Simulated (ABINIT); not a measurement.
An input for ABINIT 10.8.3 (MgF2 (Sellaite)):

```
acell 3*1.0 Angstrom
rprim 
  4.625000000000 0.000000000000 0.000000000000
  0.000000000000 4.625000000000 0.000000000000
  0.000000000000 0.000000000000 3.052000000000
ntypat 2
znucl 12 9
natom 6
typat 1 1 2 2 2 2
xred 
  0.000000000000 0.000000000000 0.000000000000
  0.500000000000 0.500000000000 0.500000000000
  0.303000000000 0.303000000000 0.000000000000
  0.197000000000 0.803000000000 0.500000000000
  0.697000000000 0.697000000000 0.000000000000
  0.803000000000 0.197000000000 0.500000000000
pp_dirpath "pseudos"
pseudos "Mg.upf, F.upf"
ecut 38
ngkpt 4 4 4
nshiftk 1
shiftk 0 0 0
kptopt 1
chksymbreak 0
istwfk *1
occopt 1
irdwfk 1
optdriver 99
bs_calctype 1
mbpt_sciss 4.151 eV
bs_loband 16
nband 28
bs_exchange_term 1
bs_coulomb_term 0
bs_coupling 0
bs_algorithm 2
bs_freq_mesh 0 17 0.1 eV
zcut 0.15 eV
ecuteps 3.6
ecutwfn 19
inclvkb 2
irdscr 1
bs_haydock_niter 300
bs_haydock_tol -0.02 0
indata_prefix "in"
outdata_prefix "out"
tmpdata_prefix "tmp"
```

```sh
OMP_NUM_THREADS=1 mpirun -n 4 abinit run.abi > log
```

Q: How long will it take on 4 MPI ranks of Intel Xeon Platinum 8259CL at 2.50GHz (Skylake/Cascade Lake), shared host, and how much memory?

It took 17 s; on shared hardware allow 8.4 s to 34 s. Peak host memory was 0.55 GiB.

The kernel grows as the square of the matrix size, and full diagonalisation as its cube.

[Paths, hosts, dates, memory and timing lines, banners, echoed tables and standing remarks are left out of the program output.]

[Logs are printed without paths, hosts, clocks, repeated set-up lines and the standing remarks that a program may print on its own settings, such as how far it seeks lower states.]

[Runs of the session that timed out or met a known fault of the program may be left out.]

[Hosts, paths, dates, database ids (printed as entryN), source tags and the programs' standing remarks are cut or masked in the printed files.]

[G0W0 gaps are taken among the corrected bands and points alone; a level outside them can change the order at an edge.]

[Where the unnamed code stands beside ABINIT at settings called matched, ABINIT's density can come from a denser mesh and the files from another edition; pairs whose starting gaps differed by over 0.03 eV were left out, so agreement reads better than it is.]
